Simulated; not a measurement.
# Where F_i (9-fold void) puts its levels in the gap of CsAlF4 (P-62m)

Wanted: the transition levels of a self-interstitial in CsAlF4 (P-62m), from a cell of 72 host atoms with 1 F put in.

Calculated with an electronic-structure code; place-levels on PBEsol runs: charge-transition levels and formation energies with image-charge correction and potential alignment at the atomic sites.

## (1) The starting structure

The cell holds 73 atoms: 12 Cs, 12 Al and 49 F. Cell: a = 9.436 Å, b = 9.436 Å, c = 14.886 Å, α = 90.0°, β = 90.0°, γ = 120.0°. It derives from CsAlF4 (space group P-62m). Nearest the centre at fractional (0.667, 0.333, 0.625): F73 at 0.00 Å, F50 at 2.76 Å, F68 at 2.76 Å, F45 at 2.76 Å, F63 at 2.76 Å, F49 at 2.76 Å, F67 at 2.76 Å, Cs39 at 2.80 Å.

As a file:

```xyz
73
Lattice="9.4361 0.0000 0.0000 -4.7181 8.1719 0.0000 0.0000 0.0000 14.8865" Properties=species:S:1:pos:R:3 pbc="T T T"
Cs   -2.6842    4.6491    1.8608
Cs    2.0339    3.5228    1.8608
Cs    5.3684    0.0000    1.8608
Al    2.0652    0.0000    0.0000
Al    3.6855    6.3834    0.0000
Al   -1.0326    1.7885    0.0000
F     1.9888    0.0000    1.8608
F    -0.9944    1.7223    1.8608
F     3.2569    1.2954    0.0000
F    -3.9817    6.8965    0.0000
F     7.9634    0.0000    0.0000
F    -0.5066    3.4682    0.0000
F     4.2114    4.7037    0.0000
F     6.6859    2.1728    0.0000
F     3.7237    6.4496    1.8608
F     1.9678    5.9991    0.0000
F    -1.4612    6.8765    0.0000
F     0.7364    1.2754    0.0000
Cs   -2.6842    4.6491    5.5824
Cs    2.0339    3.5228    5.5824
Cs    5.3684    0.0000    5.5824
Al    2.0652    0.0000    3.7216
Al    3.6855    6.3834    3.7216
Al   -1.0326    1.7885    3.7216
F     1.9888    0.0000    5.5824
F    -0.9944    1.7223    5.5824
F     3.2569    1.2954    3.7216
F    -3.9817    6.8965    3.7216
F     7.9634    0.0000    3.7216
F    -0.5066    3.4682    3.7216
F     4.2114    4.7037    3.7216
F     6.6859    2.1728    3.7216
F     3.7237    6.4496    5.5824
F     1.9678    5.9991    3.7216
F    -1.4612    6.8765    3.7216
F     0.7364    1.2754    3.7216
Cs   -2.6842    4.6491    9.3040
Cs    2.0339    3.5228    9.3040
Cs    5.3684    0.0000    9.3040
Al    2.0652    0.0000    7.4432
Al    3.6855    6.3834    7.4432
Al   -1.0326    1.7885    7.4432
F     1.9888    0.0000    9.3040
F    -0.9944    1.7223    9.3040
F     3.2569    1.2954    7.4432
F    -3.9817    6.8965    7.4432
F     7.9634    0.0000    7.4432
F    -0.5066    3.4682    7.4432
F     4.2114    4.7037    7.4432
F     6.6859    2.1728    7.4432
F     3.7237    6.4496    9.3040
F     1.9678    5.9991    7.4432
F    -1.4612    6.8765    7.4432
F     0.7364    1.2754    7.4432
Cs   -2.6842    4.6491   13.0257
Cs    2.0339    3.5228   13.0257
Cs    5.3684    0.0000   13.0257
Al    2.0652    0.0000   11.1649
Al    3.6855    6.3834   11.1649
Al   -1.0326    1.7885   11.1649
F     1.9888    0.0000   13.0257
F    -0.9944    1.7223   13.0257
F     3.2569    1.2954   11.1649
F    -3.9817    6.8965   11.1649
F     7.9634    0.0000   11.1649
F    -0.5066    3.4682   11.1649
F     4.2114    4.7037   11.1649
F     6.6859    2.1728   11.1649
F     3.7237    6.4496   13.0257
F     1.9678    5.9991   11.1649
F    -1.4612    6.8765   11.1649
F     0.7364    1.2754   11.1649
F     4.7181    2.7240    9.3040
```

Known beforehand: the electronic dielectric constant, (2.16, 2.16, 2.23), and the static one, (6.67, 6.67, 8.00), computed on the host (DFPT, PBEsol).

The cell's shortest repeat is 9.4 Å.

## (2) The runs of each charge state

Levels follow from differences of total energies between charge states, each relaxed by itself.

The atoms start from small random displacements, which break the site symmetry. Forces are taken at one point at (¼, ¼, ¼). The cell holds 1 electron more than the neutral one, with a uniform background that keeps it neutral on the whole.

One state's input; the others differ in charge, spin, start and seed, and in occupations where the table says so.

The input, qm1.relax/input.yaml:

```yaml
crystal:
  lattice:
    - [9.43611706, 3.0e-08, 0.0]
    - [-4.71805856, 8.17191707, 0.0]
    - [0.0, 0.0, 3.72161862]
  atoms:
    - { symbol: Cs, position: [0.0, 0.56891567, 0.5] }
    - { symbol: Cs, position: [0.43108433, 0.43108433, 0.5] }
    - { symbol: Cs, position: [0.56891567, 0.0, 0.5] }
    - { symbol: Al, position: [0.21885708, 0.0, 0.0] }
    - { symbol: Al, position: [0.78114292, 0.78114292, 0.0] }
    - { symbol: Al, position: [0.0, 0.21885708, 0.0] }
    - { symbol: F, position: [0.21076348, 0.0, 0.5] }
    - { symbol: F, position: [0.0, 0.21076348, 0.5] }
    - { symbol: F, position: [0.42440629, 0.15851452, 0.0] }
    - { symbol: F, position: [0.0, 0.84392516, 0.0] }
    - { symbol: F, position: [0.84392516, 0.0, 0.0] }
    - { symbol: F, position: [0.15851452, 0.42440629, 0.0] }
    - { symbol: F, position: [0.73410823, 0.57559371, 0.0] }
    - { symbol: F, position: [0.84148548, 0.26589177, 0.0] }
    - { symbol: F, position: [0.78923652, 0.78923652, 0.5] }
    - { symbol: F, position: [0.57559371, 0.73410823, 0.0] }
    - { symbol: F, position: [0.26589177, 0.84148548, 0.0] }
    - { symbol: F, position: [0.15607484, 0.15607484, 0.0] }
  supercell: [1, 1, 4]
  defects:
    - { interstitial: { symbol: F, position: [0.666667, 0.333333, 0.625] } }
total_charge: -1
basis:
  ecutwfc: 420
  xc_grid: 2
hamiltonian:
  xc: pbesol
kpoints:
  mp_grid: { grid: [1, 1, 1], shift: [0.25, 0.25, 0.25] }
scf:
  occupations: { method: fixed }
  max_iter: 100
output:
  forces: true
  charged_corrections: { epsilon: [2.16, 2.16, 2.23], static_epsilon: [6.67, 6.67, 8.0] }
relax:
  f_tol: 0.02
  max_steps: 80
  random_displacement: { seed: 211 }
checkpoint:
  write: "../qm1.relax.run"
  compress: false
  write_wavefunctions: true
  write_every: 100000
```

Started as:

```sh
$ dft run input.yaml --threads 4 --pin off --max-ram 6594MiB --backend cpu --events-out ev --progress --plain --runs-dir out
```

The run of this state that the levels use, under PBEsol:

The input, qm1.point/input.yaml:

```yaml
crystal:
  checkpoint: "../qm1.relax.run"
  host: checkpoint
total_charge: -1
basis:
  ecutwfc: 420
  xc_grid: 2
hamiltonian:
  xc: pbesol
kpoints:
  mp_grid: { grid: [1, 1, 1], shift: [0.25, 0.25, 0.25] }
scf:
  occupations: { method: fermi_dirac, width: 0.01 }
  max_iter: 100
output:
  forces: true
  eigenvalues: true
  charged_corrections:
    epsilon: [2.16, 2.16, 2.23]
    static_epsilon: [6.67, 6.67, 8.0]
    defect_position: [0.666667, 0.333333, 0.625]
  eigenstates: { localisation: true }
  populations: true
  band_densities: [{ bands: [v1, v1] }, { bands: [c1, c1] }]
  write_density: true
  write_potential: true
  volumetric_format: npy
  elf: true
checkpoint:
  read: "../qm1.relax.run"
  write: "../qm1.point.run"
  compress: false
  write_wavefunctions: false
  write_every: 100000
```

Relaxations under PBEsol at one point at (¼, ¼, ¼); times on 4 threads of Arm Neoverse V2, shared host:

| charge | moment (μB) | occupations | outcome | steps | largest displacement against the far atoms (Å) | time |
| --- | --- | --- | --- | --- | --- | --- |
| −1 | 0 | fixed | converged | 6 | 0.21 | 95 s |
| 0 | 1 | fixed | converged | 16 | 1.00 | 9.4 min |
| +1 | 0 | fixed | not converged | - | - | 81 s |
| +1 | 0 | fermi-dirac | converged | 8 | 0.23 | 5.4 min |

Single points under PBEsol at one point at (¼, ¼, ¼); times on 4 threads of Arm Neoverse V2, shared host:

```
charge  moment (μB)  occupations    outcome  time
    −1            0  fermi-dirac  converged  21 s
     0            1  fermi-dirac  converged  40 s
    +1            0  fermi-dirac  converged  16 s
```

Distances (Å) from F73 to the nearest atoms after relaxation with PBEsol:

```
charge  moment (μB)       1.       2.       3.       4.      5.       6.
    −1            0  Cs 2.59  Cs 2.59  Cs 2.59   F 2.93  F 2.93   F 2.93
     0            1   F 1.96   F 2.82  Cs 2.82  Cs 2.83  F 2.89   F 2.95
    +1            0   F 2.73   F 2.74  Cs 2.77   F 2.79  F 2.79  Cs 2.80
```

## (3) Placing the levels, PBEsol

A charged cell interacts with its images and the background, and its potential has another zero than the host's. place-levels removes the first by a point-charge model, screened by the static dielectric constant since the ions have relaxed around the charge, and the second by comparing potentials at atoms far from the defect.

The host is a run of the defect-free crystal in the same cutoffs, grids and k-points, so that basis and sampling errors cancel in part in the differences. The host is run in a cell of 18 atoms on a matching mesh. Its band edges are searched through the zone by a band path, so the gap is smaller than, or equal to, that on the mesh. Chemical potentials are energies per atom of F (F2 molecule), run with the same functional and cutoff.

The input, levels.point.yaml:

```yaml
host:
  run: host.point.run
states: [qm1.point.run, q0_M1.point.run, qp1.point.run]
geometry_from:
  qm1.point.run: qm1.relax.run
  q0_M1.point.run: q0_M1.relax.run
  qp1.point.run: qp1.relax_smeared.run
  host.point.run: host.relax.run
chemical_potentials:
  F:
    energy: -797.642924
    dataset: <sha256 of the dataset>
```

Started as:

```sh
$ dft place-levels levels.point.yaml -- --threads 4 --pin off --max-ram 6594MiB
```

Numbers of over 12 decimals in the logs are rounded to 6 here.

The program printed:

```text
[... repeated set-up lines and file paths are left out, and long positions are rounded to six places ...]
(+1/0) 0.381 eV beneath the valence edge (-0.577 eV without the band-filling correction), in the valence band
(0/-1) 1.579 eV above the valence edge, 5.608 eV under the conduction edge
formation energy of charge +1: +1.186 eV with the Fermi level at the valence edge
formation energy of charge 0: +0.805 eV with the Fermi level at the valence edge
formation energy of charge -1: +2.384 eV with the Fermi level at the valence edge
  edges by pbesol, gap 7.187 eV; the host is sampled to repeats of 16.34 Å
  the defect's cells are sampled to repeats of 16.34 Å, like sampling
  charge +1: -112651.9170 eV with its correction of +0.157 eV, at epsilon [6.67, 6.67, 8], aligned at sites: -0.1012 eV, mean over 36 atomic sites at or beyond 4.72 Å from the defect at [0.6667, 0.3333, 0.6250], with +0.072005 for the charge's moments and [...]
  states[2] (qp1.point.run): levels filled in part (TS 0.029 eV): its energy is of no whole electron's
  charge 0: +0.000 eV for its dipole among its images, +0.007 omitted
  charge -1: -112647.5465 eV with its correction of +0.161 eV, at epsilon [6.67, 6.67, 8], aligned at sites: +0.0973 eV, mean over 36 atomic sites at or beyond 4.72 Å from the defect at [0.6667, 0.3333, 0.6250], with +0.090388 for the charge's moments and [...]
  of states[2] (qp1.point.run): how wide its charge is, is not read beside other atoms or cores, and a band state would take no correction. [...]
  of states[1] (q0_M1.point.run): stability_check_not_made
  of states[0] (qm1.point.run): how wide its charge is, is not read beside other atoms or cores, and a band state would take no correction. [...]
```

It took 0.16 s on 4 threads of Arm Neoverse V2, shared host.

Under PBEsol the gap is 7.19 eV, (+1/0) -0.38 (outside the gap) (with band filling), (0/−1) 1.58 eV.

Levels between the charges placed, in eV above the valence top:

```csv
,gap (eV),(+1/0),(0/−1)
PBEsol,7.19,-0.38,1.58
```

Corrections by state:

| charge | moment (μB) | image terms and alignment (eV) | band filling (eV) | ε used | over the lowest of its charge, as the program ranks them, band filling apart (eV) |
| --- | --- | --- | --- | --- | --- |
| +1 | 0.0 | 0.157 | -0.196 | principal values (6.67, 6.67, 8.00) | 0.000 |
| 0 | 1.0 | 0.000 | - | - | 0.000 |
| −1 | 0.0 | 0.161 | - | principal values (6.67, 6.67, 8.00) | 0.000 |

From the program's caveats on the states, each cut to its opening words:

- charge +1, −1: how wide its charge is, is not read beside other atoms or cores, and a band state would take no correction
- charge +1: a band-filling correction moves a carrier to the host's band edge, which changes its energy by -0.196 eV
- charge +1: the far atoms show a dipole or second moment of the defect's charge, for which the correction takes or leaves out 0.072 eV: further moments aren't read, and [...]
- charge 0 (1 μB): flagged: stability check not made
- charge −1: the far atoms show a dipole or second moment of the defect's charge, for which the correction takes or leaves out 0.09 eV: further moments aren't read, and the [...]

Chemical potentials of the elements' reference phases, run alike. Formation energies (elemental references), with the Fermi level at the valence top and at the conduction bottom (gap 7.19 eV):

```csv
charge,at valence top (eV),at conduction bottom (eV),correction included (eV)
+1,1.19,8.37,-0.04
0,0.81,0.81,0.00
−1,2.38,-4.80,0.16
```

Fermi level (eV), lowest formation energy (eV) and a bar from the least value:
```
     0.00       0.81 ##############################
     0.65       0.81 ##############################
     1.31       0.81 ##############################
     1.96       0.43 ############################
     2.61      -0.23 ########################
     3.26      -0.88 #####################
     3.92      -1.54 #################
     4.58      -2.19 ##############
     5.23      -2.84 ##########
     5.88      -3.50 #######
     6.53      -4.15 ###
     7.19      -4.80
```

## (4) Levels against the band edges, LDA

LDA on the same structure is run to see how far the result rests on the functional, though not on the errors that semilocal functionals share.

The input, qm1.lda/input.yaml:

```yaml
crystal:
  checkpoint: "../qm1.relax.run"
  host: checkpoint
total_charge: -1
basis:
  ecutwfc: 420
  xc_grid: 2
hamiltonian:
  xc: lda
kpoints:
  mp_grid: { grid: [1, 1, 1], shift: [0.25, 0.25, 0.25] }
scf:
  occupations: { method: fermi_dirac, width: 0.01 }
  max_iter: 100
output:
  forces: true
  eigenvalues: true
  charged_corrections:
    epsilon: [2.16, 2.16, 2.23]
    static_epsilon: [6.67, 6.67, 8.0]
    defect_position: [0.666667, 0.333333, 0.625]
checkpoint:
  write: "../qm1.lda.run"
  compress: false
  write_wavefunctions: false
  write_every: 100000
```

Elapsed: 26 s, on 4 threads; peak memory 2 GiB; 99 s of CPU time.

The input, levels.lda.yaml:

```yaml
host:
  run: host.lda.run
states: [qm1.lda.run, q0_M1.lda.run, qp1.lda.run]
geometry_from:
  qm1.lda.run: qm1.relax.run
  q0_M1.lda.run: q0_M1.relax.run
  qp1.lda.run: qp1.relax_smeared.run
  host.lda.run: host.relax.run
chemical_potentials:
  F:
    energy: -790.693682
    dataset: <sha256 of the dataset>
```

Started as:

```sh
$ dft place-levels levels.lda.yaml -- --threads 4 --pin off --max-ram 6594MiB
```

The program printed:

```text
[...]
(0/-1) 1.469 eV above the valence edge, 5.508 eV under the conduction edge
formation energy of charge +1: +0.929 eV with the Fermi level at the valence edge
formation energy of charge 0: +0.596 eV with the Fermi level at the valence edge
formation energy of charge -1: +2.065 eV with the Fermi level at the valence edge
  edges by lda, gap 6.977 eV; the host is sampled to repeats of 16.34 Å
[... the lines on each state left out ...]
```

Wall time 0.16 s (4 threads).

Under LDA the gap is 6.98 eV, (+1/0) -0.33 (outside the gap) (with band filling), (0/−1) 1.47 eV; the stage before (PBEsol) gave a gap of 7.19 eV and levels within 0.11 eV of these.

## (5) Cost and result

Levels between neighbouring charges, in eV above each run's own valence top:

|  | gap (eV) | (+1/0) | (0/−1) | CPU time a state at this stage (restarts are quicker than cold starts) |
| --- | --- | --- | --- | --- |
| PBEsol, (¼, ¼, ¼) | 7.19 | -0.38 | 1.58 | 97 s |
| LDA on PBEsol structures, (¼, ¼, ¼) | 6.98 | -0.33 | 1.47 | 3.3 min |

## (6) Outcome

```
gap of the host                                                             : 7.19 eV (PBEsol)
level (plus 1/0)                                                            : 0.38 eV below the valence top (-0.58 eV above the valence top without the band-filling term)
level (0/minus 1)                                                           : 1.58 eV above the valence top
lowest of the charges placed, just above the valence top (0.02 eV)          : 0
lowest of the charges placed, just below the conduction bottom (0.02 eV)    : −1
lowest formation energy at mid-gap of the charges run, elemental references : -1.21 eV
```

**Reading.** Of the charges placed (−1, 0 and +1), the lowest changes at 1.58 eV (0/−1) above the valence top, in a gap of 7.19 eV. Charges below −1 were not placed, so these runs say nothing of levels that involve them. States placed: +1 at 0 μB; 0 at 1 μB; −1 at 0 μB. Other spin states or structures, where not listed, weren't placed. The program finds carriers beyond a band edge of the host and adds a band-filling term at charge +1 (-0.20 eV); steps to such a charge show no bound level, and a defect level inside a band would be read the same way. At charge 0 the atom put in ends up to 1.0 Å from its starting place, so the name tells the start alone and the levels can join different sites. Charge +1 ran without spin polarisation alone, with filled and empty levels under 1 eV apart; a triplet, if lower, would move its levels. What this leaves open: one k-point off the zone centre stands for the whole zone; PBEsol makes the gap too small and tends to spread out bound carriers; where a gas molecule sets a chemical potential or the host's formation energy, its binding is uncorrected; spin–orbit coupling, which can matter with heavy atoms, is left out.

[Logs are printed without paths, hosts, clocks, repeated set-up lines and the standing remarks that a program may print on its own settings, such as how far it seeks lower states.]

[Hosts, paths, dates, database ids (printed as entryN), source tags and the programs' standing remarks are cut or masked in the printed files.]

[Where a table of states has a column of steps, it counts the stored structures, which are thinned; the runs took as many ionic steps or more.]

[A defect's name tells the site on which it was built; relaxed atoms can leave that site.]

[For some hosts the program warned that the k-mesh of the response run may be too coarse for force constants and the static dielectric constant; such warnings are not shown here.]
